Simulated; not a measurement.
Records of electronic-structure calculations.

### Quasiparticle gap of Bi2Te3 (Tellurobismuthite)

The structure is trigonal, space group R-3m (No. 166). Conventional cell: a = 4.386 Å, b = 4.386 Å, c = 30.497 Å, α = 90.00°, β = 90.00°, γ = 120.00°. Nearest to Bi lie 6 Te at 3.07 to 3.25 Å. Nearest to Te lie 6 Bi at 3.25 Å. Nearest to Te lie 3 Bi at 3.07 Å. Farther neighbours and most contacts between anions are not listed.

```xyz
5
Lattice="2.1930 1.2661 10.1657 -2.1930 1.2661 10.1657 0.0000 -2.5323 10.1657" Properties=species:S:1:pos:R:3 pbc="T T T"
Bi    0.0000    0.0000   12.1988
Bi    0.0000    0.0000   18.2982
Te    0.0000    0.0000    0.0000
Te    0.0000    0.0000    6.3891
Te    0.0000    0.0000   24.1079
```

| Item | Value |
| --- | --- |
| method | G0W0 on HSE06, plane waves, PAW (and 1 further level or step) |
| program | unnamed code |
| settings of one run | cutoff 420 eV, 4×4×4 k-mesh, default PAW, empty bands 928, screening cutoff 180 eV, screening contour deformation, QP bands (v2, c2) |
| cost | 2 runs, 4.7 min in all on 1 × NVIDIA H100 80GB HBM3 (shared by 3 runs) with 3 threads of AMD EPYC 7R13 (Zen 3), shared host (the runs of this entry) |
| notes | In doubt: masses and optical values from hybrid runs of this build are listed as unsure (in some of the runs), which bears on the screening that GW takes from such a start. The cell and positions come from the Crystallography Open Database and are kept as given unless a step says otherwise. Limits: mesh may overstate the screening; no spin-orbit coupling. Bands and cutoff are finite, so the gap is not at the basis limit. The miss can reach some tenths of an eV and take either sign; the mesh is an error of its own. The calculation has static nuclei and no excitons; a measured gap holds zero-point and thermal motion, which mostly lowers it. With atoms this heavy the missing spin-orbit coupling can matter too. The RPA ε∞ on this mesh reaches over 25; with a narrow direct gap a coarse mesh can overstate it, and the correction is then too small. |
| HSE06 gap | 0.64 eV, direct |
| G0W0 gap on the mesh | 0.65 eV, from k = Γ to k = Γ |
| GW settings | 4×4×4 mesh, 928 empty bands, screening to 180 eV |
| known limits | not at the basis limit; mesh may overstate the screening; no spin-orbit coupling |

The correction moves the gap on the mesh from 0.64 eV to 0.65 eV (+0.01 eV): the valence edge shifts by −0.26 eV and the conduction edge by −0.25 eV on the run's own scale. Z is 0.77 and 0.79 at the edges, as usual for well-defined quasiparticles.

[Paths, hosts, dates, memory and timing lines, banners, echoed tables and standing remarks are left out of the program output.]

[Logs are printed without paths, hosts, clocks, repeated set-up lines and the standing remarks that a program may print on its own settings, such as how far it seeks lower states.]

[Runs of the session that timed out or met a known fault of the program may be left out.]

[Cells called generated may have been cut or substituted from an entry of the Crystallography Open Database or the Materials Project.]

[Hosts, paths, dates, database ids (printed as entryN), source tags and the programs' standing remarks are cut or masked in the printed files.]
